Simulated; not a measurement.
# Carriers in AlAs

Wanted: the gap, valleys, effective masses and constant-relaxation-time transport of AlAs.

Calculated with an electronic-structure code; DFT PBE, scalar-relativistic, plane waves, norm-conserving pseudopotentials.

### 1. The structure

Symmetry: F-43m, No. 216, cubic system. Conventional cell: a = 5.661 Å, b = 5.661 Å, c = 5.661 Å, α = 90.00°, β = 90.00°, γ = 90.00°. Al has 4 As at 2.45 Å nearest. Nearest to As lie 4 Al at 2.45 Å. Farther neighbours are not listed.

### 2. A first look on a coarse mesh

A coarse mesh with broad smearing shows cheaply whether there is a gap and how far the cell is from rest. The later settings follow from it.

The input, input.yaml:

```yaml
crystal:
  lattice:
    - [0.0, 2.8304, 2.8304]
    - [2.8304, 0.0, 2.8304]
    - [2.8304, 2.8304, 0.0]
  atoms:
    - { symbol: Al, position: [0.0, 0.0, 0.0] }
    - { symbol: As, position: [0.75, 0.75, 0.75] }
kpoints:
  mp_grid: { grid: [6, 6, 6] }
hamiltonian:
  xc: pbe
  pseudopotentials: { kind: nc }
scf:
  occupations: { method: gaussian, width: 0.05 }
output:
  forces: true
  stress: true
  eigenvalues: true
```

Command:

```
$ dft run input.yaml --threads 4 --pin off --max-ram 9216MiB --backend cpu --events-out ev --progress --plain --runs-dir out
```

Numbers of over 12 decimals in the logs are rounded to 6 here.

The log of the run:

```text
Engine: dft, x86_64-unknown-linux-gnu
Pseudopotentials: kind: nc
Pseudopotential: Al, nc, valence charge 3, recommended cutoff 544.227725 eV (normal), Al.nc.paw
Pseudopotential: As, nc, valence charge 15, recommended cutoff 1142.878222 eV (normal), As.nc.paw
Functional definition: PBE
  parameter kappa = 0.804
  parameter beta = 0.066725
  exchange = pbe_x(kappa = kappa, mu = beta*pi^2/3)
  correlation = pbe_c(beta = beta)
Crystal: 2 atoms, lattice volume = 45.350 Å³
Basis set: ecut = 1142.878222 eV, 3943 PW (Γ), exchange–correlation on 90×90×90 points (8 copies of the dense FFT grid, shifted against one another)
Bands: 13, of which v1, the nominal top of the filled ones, is band 9 counted from 1 (8 counted from 0)
Symmetry: 24 space group operations
Space group: F-43m (ITA 216), of the structure as read, at distance tolerance 3.6e-5 Å
k-points: 16 of 216 (time reversal used)
Non-local potential: Al, projectors of the file, l = 0: 2, l = 1: 2, l = 2: 2
Non-local potential: As, projectors of the file, l = 0: 2, l = 1: 2, l = 2: 2
Initial density: superposition of atomic densities (chi_scale 0.1, normalization cell, long waves kept (reshape's long-wave potential 0.00 eV rms))
Initial wavefunctions: pseudopotential atomic-orbital guess
Functional: x = pbe(κ = 0.804, μ = 0.219515), c = pbe(β = 0.066725)
SCF iter   1: F=—  HF=-3054.596874 eV  |F-HF|=—  |Δ(HF+E_count)|=         —  Δρ=3.70e-2  dr2=6.54e-1  ethr=3.10e-3  ⟨swp⟩=6.3  Hψ=1400  notcnv=0
preconditioner: auto → none  [insulator: Δε(μ)=1.791 eV  Ē_g=10.089 eV  σ=0.050 eV  W_gap=1.00  n_scr=14 (ndim 8)  ℏωp=15.6 eV  f_vac=0.000  D(μ)=0.00/eV (n_scr^D=0)  ε∞_Penn≈3.4]
SCF iter   2: F=—  HF=-3054.473663 eV  |F-HF|=—  |Δ(HF+E_count)|=   1.23e-1  Δρ=1.67e-2  dr2=9.61e-2  ethr=3.10e-3  ⟨swp⟩=2.1  Hψ=398  notcnv=0
SCF iter   3: F=—  HF=-3054.466748 eV  |F-HF|=—  |Δ(HF+E_count)|=   6.91e-3  Δρ=4.17e-3  dr2=7.28e-3  ethr=5.34e-4  ⟨swp⟩=3.0  Hψ=413  notcnv=0
SCF iter   4: F=—  HF=-3054.465685 eV  |F-HF|=—  |Δ(HF+E_count)|=   1.06e-3  Δρ=9.04e-4  dr2=1.13e-4  ethr=4.04e-5  ⟨swp⟩=2.0  Hψ=266  notcnv=0
SCF iter   5: F=—  HF=-3054.465730 eV  |F-HF|=—  |Δ(HF+E_count)|=   4.41e-5  Δρ=7.16e-5  dr2=1.54e-6  ethr=6.27e-7  ⟨swp⟩=3.0  Hψ=371  notcnv=0
SCF iter   6: F=—  HF=-3054.465658 eV  |F-HF|=—  |Δ(HF+E_count)|=   7.18e-5  Δρ=1.08e-5  dr2=3.93e-8  ethr=5.56e-10  ⟨swp⟩=8.6  Hψ=1227  notcnv=0
SCF iter   7: F=-3054.465658 eV  HF=-3054.465658 eV  |F-HF|=3.98e-10  |Δ(HF+E_count)|=   2.13e-8  Δρ=1.57e-6  dr2=5.88e-10  ethr=2.18e-10  ⟨swp⟩=3.0  Hψ=730  notcnv=0
SCF 1 converged in 7 iterations: F = -3054.465658 eV  dr2 = 5.88e-10
SCF converged after 7 iterations
Free energy (F): -3054.465658 eV
Harris-Foulkes:  -3054.465658 eV  (|F-HF|=3.98e-10)
Internal energy: -3054.465658 eV  (E = F + TS)
E sigma→0 (E₀):  -3054.465658 eV
Fermi energy:    7.222514 eV
--- Per-component energies (eV) ---
  E_band       = -264.754841
  E_kinetic    = 2095.700888
  E_local      = -2812.404507  (includes V_loc(G=0)·N_el)
  E_nonlocal   = -1119.828425
  E_hartree    = 1019.372174
  E_xc         = -780.969729
  E_vxc        = -466.967451  (∫ρ·V_xc dr)
  E_ewald      = -1456.336059
  E_smearing   = -0.000000  (= −TS)
  E_closure    = -0.000000  (closes the sum)
  Σ components = -3054.465658   (vs F -3054.465658, Δ=0.00e0)
--- Forces (eV/Å), atoms counted from 1 ---
  atom   1  Al    -0.00000000     0.00000000     0.00000000
  atom   2  As     0.00000000    -0.00000000    -0.00000000
  max |Σ_I F_I| component: 7.40e-17 eV/Å
--- Stress (GPa, compression-positive) ---
        2.611115      -0.000000       0.000000
        0.000000       2.611115       0.000000
        0.000000       0.000000       2.611115
  P = ⅓ Tr σ = 2.6111 GPa (26.111 kbar)
--- Band table (eV; the first three rows and the last of 16) ---
  k-point 0: bands = [... 5 lower, -5.3660, 6.5028, 6.5028, 6.5028, 8.5458, 10.7979, 10.7979, 10.7979]
  k-point 1: bands = [... 5 lower, -5.0981, 4.4066, 6.2402, 6.2402, 9.3230, 11.2341, 11.2341, 11.6980]
  k-point 2: bands = [... 5 lower, -4.4202, 2.0132, 5.8403, 5.8403, 8.8688, 11.3731, 11.3731, 14.0024]
  k-point 15: bands = [... 5 lower, -3.3759, 1.3123, 3.5715, 3.8180, 9.6777, 10.6232, 13.6309, 14.3417]
```

Wall time 11 s (4 threads of Intel Xeon at 2.50GHz (Skylake/Cascade Lake), shared host); peak memory 0.34 GiB.

Reading the cycles: dr2 is the Hartree energy of the density residual (eV), the measure of convergence; HF is the Harris–Foulkes estimate of the energy, which meets the free energy F at convergence.

Numbers from this step:

```yaml
free_energy: -3054.4657 eV
pressure: 2.611 GPa
energy_per_atom: -1527.2328 eV
volume_per_atom: 22.67 Å³/atom
vbm_k: 0, 0, 0
cbm_k: 0, -0.5, -0.5
gap_on_the_ground_state_mesh: 1.439 eV
direct_gap_on_the_ground_state_mesh: 2.043 eV
```

The cell starts compressed (2.6 GPa), and the mesh shows a gap of 1.44 eV.

### 3. Run at the given cell

The cell keeps its given size, so that the results do not carry the functional's error in volume. Symmetry or small forces leave the ions in place.

input.yaml, the sections that differ from step 2:

```yaml
kpoints:
  mp_grid: { grid: [8, 8, 8] }
scf:
  occupations: { method: gaussian, width: 0.02 }
output:
  forces: true
  stress: true
  eigenvalues: true
  populations: true
# crystal, hamiltonian: as in step 2
```

The log of the run:

```text
[...]
Crystal: 2 atoms, lattice volume = 45.350 Å³
Basis set: ecut = 1142.878222 eV, 3943 PW (Γ), exchange–correlation on 90×90×90 points (8 copies of the dense FFT grid, shifted against one another)
Bands: 13, of which v1, the nominal top of the filled ones, is band 9 counted from 1 (8 counted from 0)
Symmetry: 24 space group operations
[...]
k-points: 29 of 512 (time reversal used)
[...]
SCF iter   1: F=—  HF=-3054.605087 eV  |F-HF|=—  |Δ(HF+E_count)|=         —  Δρ=3.68e-2  dr2=6.45e-1  ethr=3.10e-3  ⟨swp⟩=6.1  Hψ=2534  notcnv=0
[...]
SCF iter   7: F=-3054.476113 eV  HF=-3054.476113 eV  |F-HF|=1.68e-10  |Δ(HF+E_count)|=   2.26e-8  Δρ=1.37e-6  dr2=5.01e-10  ethr=2.09e-10  ⟨swp⟩=2.9  Hψ=1308  notcnv=0
SCF 1 converged in 7 iterations: F = -3054.476113 eV  dr2 = 5.01e-10
SCF converged after 7 iterations
Free energy (F): -3054.476113 eV
[...]
Internal energy: -3054.476113 eV  (E = F + TS)
E sigma→0 (E₀):  -3054.476113 eV
Fermi energy:    7.218982 eV
[...]
--- Stress (GPa, compression-positive) ---
        2.593903      -0.000000      -0.000000
       -0.000000       2.593903       0.000000
        0.000000       0.000000       2.593903
  P = ⅓ Tr σ = 2.5939 GPa (25.939 kbar)
--- Band table (eV; the first three rows and the last of 29) ---
  k-point 0: bands = [... 5 lower, -5.3711, 6.4977, 6.4977, 6.4977, 8.5416, 10.7964, 10.7964, 10.7964]
  k-point 1: bands = [... 5 lower, -5.2184, 5.0714, 6.3370, 6.3370, 9.2892, 11.0783, 11.0783, 11.1998]
  k-point 2: bands = [... 5 lower, -4.7948, 3.1145, 6.0198, 6.0198, 9.1133, 11.4202, 11.4202, 12.9489]
  k-point 28: bands = [... 5 lower, -3.3746, 1.4139, 3.3261, 3.6799, 10.8305, 12.1437, 12.2088, 12.5692]
--- Löwdin populations: 2 sites ---
  site symbol       q [e]
     0     Al      2.6730
     1     As     15.2736
  spilling = 0.002962 (of n_electrons = 18.000000)
```

It took 13 s on 4 threads; peak memory 0.4 GiB.

Numbers from this step:

```yaml
free_energy: -3054.4761 eV
pressure: 2.594 GPa
energy_per_atom: -1527.2381 eV
gap_on_the_ground_state_mesh: 1.443 eV
direct_gap_on_the_ground_state_mesh: 2.044 eV
```

The value for the gap on the ground-state mesh stays at 1.44 eV, as in step 2 (changed since: k-mesh 8×8×8 and smearing width 0.02 eV).

### 4. Bands over the whole zone

A mesh of 16×16×16 points at fixed density shows where the extrema lie and feeds the interpolation.

input.yaml, the sections that differ from step 3:

```yaml
kpoints:
  mp_grid: { grid: [8, 8, 8] }
  band_path:
    path:
      - [[0.0, 0.0, 0.0], [-0.5, -0.5, 0.0], [-0.375, -0.375, 0.25]]
      - [[-0.375, 0.0, 0.375], [0.0, 0.0, 0.0], [0.0, 0.0, 0.5], [-0.5, -0.25, 0.25], [-0.5, -0.5, 0.0]]
    npoints: 8
scf:
  occupations: { method: gaussian, width: 0.01 }
  n_extra_bands: 8
output:
  eigenvalues: true
  boltztrap: { nscf_kmesh: [16, 16, 16] }
checkpoint:
  read: start.run
  write: ck
  compress: false
  write_wavefunctions: false
  write_every: 100000
# crystal, hamiltonian: as in step 3
```

The log of the run:

```text
Warning: checkpoint.read: basis.xc_grid differs: saved 2, current 1 (points along each axis for each point of the dense box; where the key is left out runs that use forces, runs that use the stress, dielectric runs by a finite field, finite-displacement phonons, runs of phonons.displacement_patterns under a GGA or a meta-GGA, phonons by method: dfpt, dielectric runs by the response, runs on support functions, runs on [...]
[...]
Crystal: 2 atoms, lattice volume = 45.350 Å³
Basis set: ecut = 1142.878222 eV, 3943 PW (Γ)
Bands: 17, of which v1, the nominal top of the filled ones, is band 9 counted from 1 (8 counted from 0)
Symmetry: 24 space group operations
[...]
k-points: 29 of 512 (time reversal used)
[...]
iter 1 solved again at ethr=1.28e-7 eV; its pass at ethr=3.10e-3 eV (dr2=2.30e-5 eV) is discarded
SCF iter   1: F=—  HF=-3054.476110 eV  |F-HF|=—  |Δ(HF+E_count)|=         —  Δρ=1.87e-6  dr2=7.25e-10  ethr=1.28e-7  ⟨swp⟩=3.7  Hψ=4821  notcnv=0
eigensolver tolerance schedule: the retry pair's looser diagonalisation over-reported the residual by 31711.28 of it (diagonalisation noise at an unbounded share of the residual, at the tolerance the schedule requests for it); recorded, not acted on — ethr = c·dr2/N_el stays at c = 1.0e-1
[...]
SCF iter   2: F=-3054.476110 eV  HF=-3054.476110 eV  |F-HF|=1.06e-10  |Δ(HF+E_count)|=   1.26e-8  Δρ=6.00e-7  dr2=7.64e-11  ethr=4.03e-12  ⟨swp⟩=5.5  Hψ=2086  notcnv=0
SCF 1 converged in 2 iterations: F = -3054.476110 eV  dr2 = 7.64e-11
NSCF: frozen V_eff on 50 k-points
[...]
SCF converged after 2 iterations
Free energy (F): -3054.476110 eV
[...]
Internal energy: -3054.476110 eV  (E = F + TS)
E sigma→0 (E₀):  -3054.476110 eV
Fermi energy:    7.218983 eV
[...]
--- Band table (eV; the first three rows and the last of 29) ---
  k-point 0: bands = [... 5 lower, -5.3711, 6.4977, 6.4977, 6.4977, 8.5416, 10.7964, 10.7964, 10.7964, ... 4 higher]
  k-point 1: bands = [... 5 lower, -5.2184, 5.0714, 6.3370, 6.3370, 9.2892, 11.0783, 11.0783, 11.1998, ... 4 higher]
  k-point 2: bands = [... 5 lower, -4.7948, 3.1145, 6.0198, 6.0198, 9.1133, 11.4202, 11.4202, 12.9489, ... 4 higher]
  k-point 28: bands = [... 5 lower, -3.3746, 1.4139, 3.3261, 3.6799, 10.8305, 12.1437, 12.2088, 12.5692, ... 4 higher]
```

Wall time 28 s (4 threads); peak memory 0.51 GiB.

The electronic bands at the labelled points (eV, zero at the Fermi level of the run; v1 is the highest filled band, c1 the lowest empty one):

| point | v3 | v2 | v1 | c1 | c2 | c3 | c4 |
| --- | --- | --- | --- | --- | --- | --- | --- |
| Γ | -0.72 | -0.72 | -0.72 | 1.32 | 3.58 | 3.58 | 3.58 |
| halfway | -3.93 | -2.06 | -2.06 | 1.87 | 3.06 | 6.12 | 6.12 |
| X | -6.15 | -2.89 | -2.89 | 0.72 | 1.58 | 9.61 | 9.61 |
| halfway | -6.07 | -3.43 | -2.79 | 1.08 | 2.31 | 8.82 | 8.87 |
| U | -5.89 | -4.13 | -2.52 | 1.52 | 4.26 | 7.46 | 7.61 |
| jump to K | -5.89 | -4.13 | -2.52 | 1.52 | 4.26 | 7.46 | 7.61 |
| halfway | -4.40 | -2.71 | -1.18 | 2.99 | 4.25 | 4.47 | 5.21 |
| Γ | -0.72 | -0.72 | -0.72 | 1.32 | 3.58 | 3.58 | 3.58 |
| halfway | -4.10 | -1.20 | -1.20 | 1.89 | 4.20 | 4.20 | 5.73 |
| L | -6.29 | -1.54 | -1.54 | 1.42 | 3.97 | 3.97 | 7.04 |
| halfway | -5.98 | -3.41 | -2.26 | 2.95 | 3.53 | 5.97 | 6.93 |
| W | -5.80 | -3.89 | -3.54 | 3.61 | 4.92 | 4.99 | 5.35 |
| halfway | -6.00 | -3.41 | -3.25 | 1.78 | 2.69 | 7.41 | 8.14 |
| X | -6.15 | -2.89 | -2.89 | 0.72 | 1.58 | 9.61 | 9.61 |

The electronic bands as a text plot (rows in eV, shown from -6.3 to 3.6 only):

```
    3.4 |++  +                       +++             ++ ++ +
    3.0 |  ++ ++              +++++                   ++    +
    2.5 |  +++  ++      +   ++     ++                +       +
    2.1 |         +    +                 +++        +         +
    1.7 | +   ++   ++++   ++         +  +   ++++  ++         + ++
    1.3 |+      ++      ++            ++        ++            +
    0.9 |         ++++++                                       ++
    0.5 |
    0.1 |
   -0.3 |
   -0.7 |**                      **********
   -1.1 | ***                   *  **   *  ****
   -1.6 |    *                **     *         ******
   -2.0 |  ** **            **   **      **       ** *
   -2.4 |       **        **       **               * *
   -2.8 |         ********      *                    * **       *
   -3.2 |    *        *       **           *          *  *   ***
   -3.6 |              **        **                    *  ****
   -4.0 |     **         *****              *           ****
   -4.4 |                       *
   -4.8 |       **                           **
   -5.3 |         *           **
   -5.7 |                  ***                 *       ******
   -6.1 |          ********                     *******      ****
         Γ           X  U|K            Γ         L        W     X
```

The path shows an indirect gap of 1.44 eV (valence top at Γ, conduction bottom at X). The least direct gap is 2.04 eV.

### 5. Effective masses

Central differences along 13 directions give the curvature at each extremum. Two step lengths are used, which the caption names.

input.yaml, the sections that differ from step 4:

```yaml
kpoints:
  mp_grid: { grid: [8, 8, 8] }
output:
  eigenvalues: true
  eigenstates:
    kpoints:
      - [0.0, -0.5, -0.5]
      - [0.0, -0.496396223, -0.496396223]
      - [0.003603777, -0.5, -0.496396223]
      - [0.003603777, -0.496396223, -0.5]
      - [0.002548255, -0.497451745, -0.494903489]
      - [-0.002548255, -0.497451745, -0.5]
      - [0.002548255, -0.494903489, -0.497451745]
      - [-0.002548255, -0.5, -0.497451745]
      [... 204 more points cut here ...]
# crystal, hamiltonian, scf, checkpoint: as in step 4
```

The log of the run:

```text
[...]
Crystal: 2 atoms, lattice volume = 45.350 Å³
Basis set: ecut = 1142.878222 eV, 3943 PW (Γ)
Bands: 17, of which v1, the nominal top of the filled ones, is band 9 counted from 1 (8 counted from 0)
Symmetry: 24 space group operations
[...]
k-points: 29 of 512 (time reversal used)
[...]
SCF iter   2: F=-3054.476110 eV  HF=-3054.476110 eV  |F-HF|=1.06e-10  |Δ(HF+E_count)|=   1.26e-8  Δρ=6.00e-7  dr2=7.64e-11  ethr=4.03e-12  ⟨swp⟩=5.5  Hψ=2086  notcnv=0
SCF 1 converged in 2 iterations: F = -3054.476110 eV  dr2 = 7.64e-11
[...]
SCF converged after 2 iterations
Free energy (F): -3054.476110 eV
[...]
Internal energy: -3054.476110 eV  (E = F + TS)
E sigma→0 (E₀):  -3054.476110 eV
Fermi energy:    7.218983 eV
[...]
--- Band table (eV; the first three rows and the last of 29) ---
  k-point 0: bands = [... 5 lower, -5.3711, 6.4977, 6.4977, 6.4977, 8.5416, 10.7964, 10.7964, 10.7964, ... 4 higher]
  k-point 1: bands = [... 5 lower, -5.2184, 5.0714, 6.3370, 6.3370, 9.2892, 11.0783, 11.0783, 11.1998, ... 4 higher]
  k-point 2: bands = [... 5 lower, -4.7948, 3.1145, 6.0198, 6.0198, 9.1133, 11.4202, 11.4202, 12.9489, ... 4 higher]
  k-point 28: bands = [... 5 lower, -3.3746, 1.4139, 3.3261, 3.6799, 10.8305, 12.1437, 12.2088, 12.5692, ... 4 higher]
```

The job ended after 36 s (4 threads; peak memory 0.6 GiB).

This step gave:

- gap: 1.443 eV
- least direct gap at the extrema: 2.044 eV

Principal masses from central differences at 0.008 and 0.03 1/Å; none where several bands meet, where no mass tensor could be fitted or where the gap at the point is too small for a parabola. Band extrema:

| band | point | k1 | k2 | k3 | valleys in the zone | degeneracy | E - E_VBM (eV) | direct gap there (eV) | m1 (m_e) | m2 (m_e) | m3 (m_e) | DOS mass of one valley (m_e) | conductivity mass (m_e) | non-parabolicity (1/eV) |
| --- | --- | --- | --- | --- | --- | --- | --- | --- | --- | --- | --- | --- | --- | --- |
| conduction | X | 0 | -0.5 | -0.5 | 3 | 1 | 1.443 | 3.612 | 0.238 | 0.238 | 0.855 | 0.365 | 0.314 | - |
| conduction | Γ | 0 | 0 | 0 | 1 | 1 | 2.044 | 2.044 | 0.113 | 0.113 | 0.113 | 0.113 | 0.113 | 0.63 |
| conduction | L | 0 | 0 | -0.5 | 4 | 1 | 2.142 | 2.965 | 0.143 | 0.143 | 1.66 | 0.325 | 0.206 | - |
| valence | Γ | 0 | 0 | 0 | 1 | 3 | 0 | 2.044 | - | - | - | - | - | - |

Cartesian directions of the cell. Directional masses, by row:

| band | point | branch from the edge | offset from the edge (eV) | m along 100 (m_e) | m along 010 (m_e) | m along 001 (m_e) | m along 110 (m_e) | m along 101 (m_e) | m along 011 (m_e) | m along 111 (m_e) |
| --- | --- | --- | --- | --- | --- | --- | --- | --- | --- | --- |
| conduction | X | 1 | 0 | 0.855 | 0.238 | 0.238 | 0.372 | 0.372 | 0.238 | 0.314 |
| conduction | Γ | 1 | 0 | 0.113 | 0.113 | 0.113 | 0.113 | 0.113 | 0.113 | 0.113 |
| conduction | L | 1 | 0 | 0.206 | 0.206 | 0.206 | 0.367 | 0.143 | 0.143 | 0.16 |
| valence | Γ | 1 | 0 | 0.48 | 0.48 | 0.48 | 5.1 | 5.1 | 5.1 | 1.21 |
| valence | Γ | 2 | 0 | 0.48 | 0.48 | 0.48 | 0.48 | 0.48 | 0.48 | 1.21 |
| valence | Γ | 3 | 0 | 0.119 | 0.119 | 0.119 | 0.0972 | 0.0972 | 0.0972 | 0.0916 |

Band alignment, in eV, zero at the valence-band maximum:

|  | energy (eV) |
| --- | --- |
| conduction X | 1.44 |
| conduction Γ | 2.04 |
| conduction L | 2.14 |
| valence Γ | 0.00 |
| valence Γ | 0.00 |
| valence Γ | 0.00 |

The refined gap is 1.443 eV, within a few meV of the value on the ground-state mesh. The valence top is threefold here, which spin–orbit coupling would split.

(Continued in part 2 of 2.)

[Launcher and loader lines and one remark on files are left out of these logs.]

[Logs are printed without paths, hosts, clocks, repeated set-up lines and the standing remarks that a program may print on its own settings, such as how far it seeks lower states.]

[Hosts, paths, dates, database ids (printed as entryN), source tags and the programs' standing remarks are cut or masked in the printed files.]
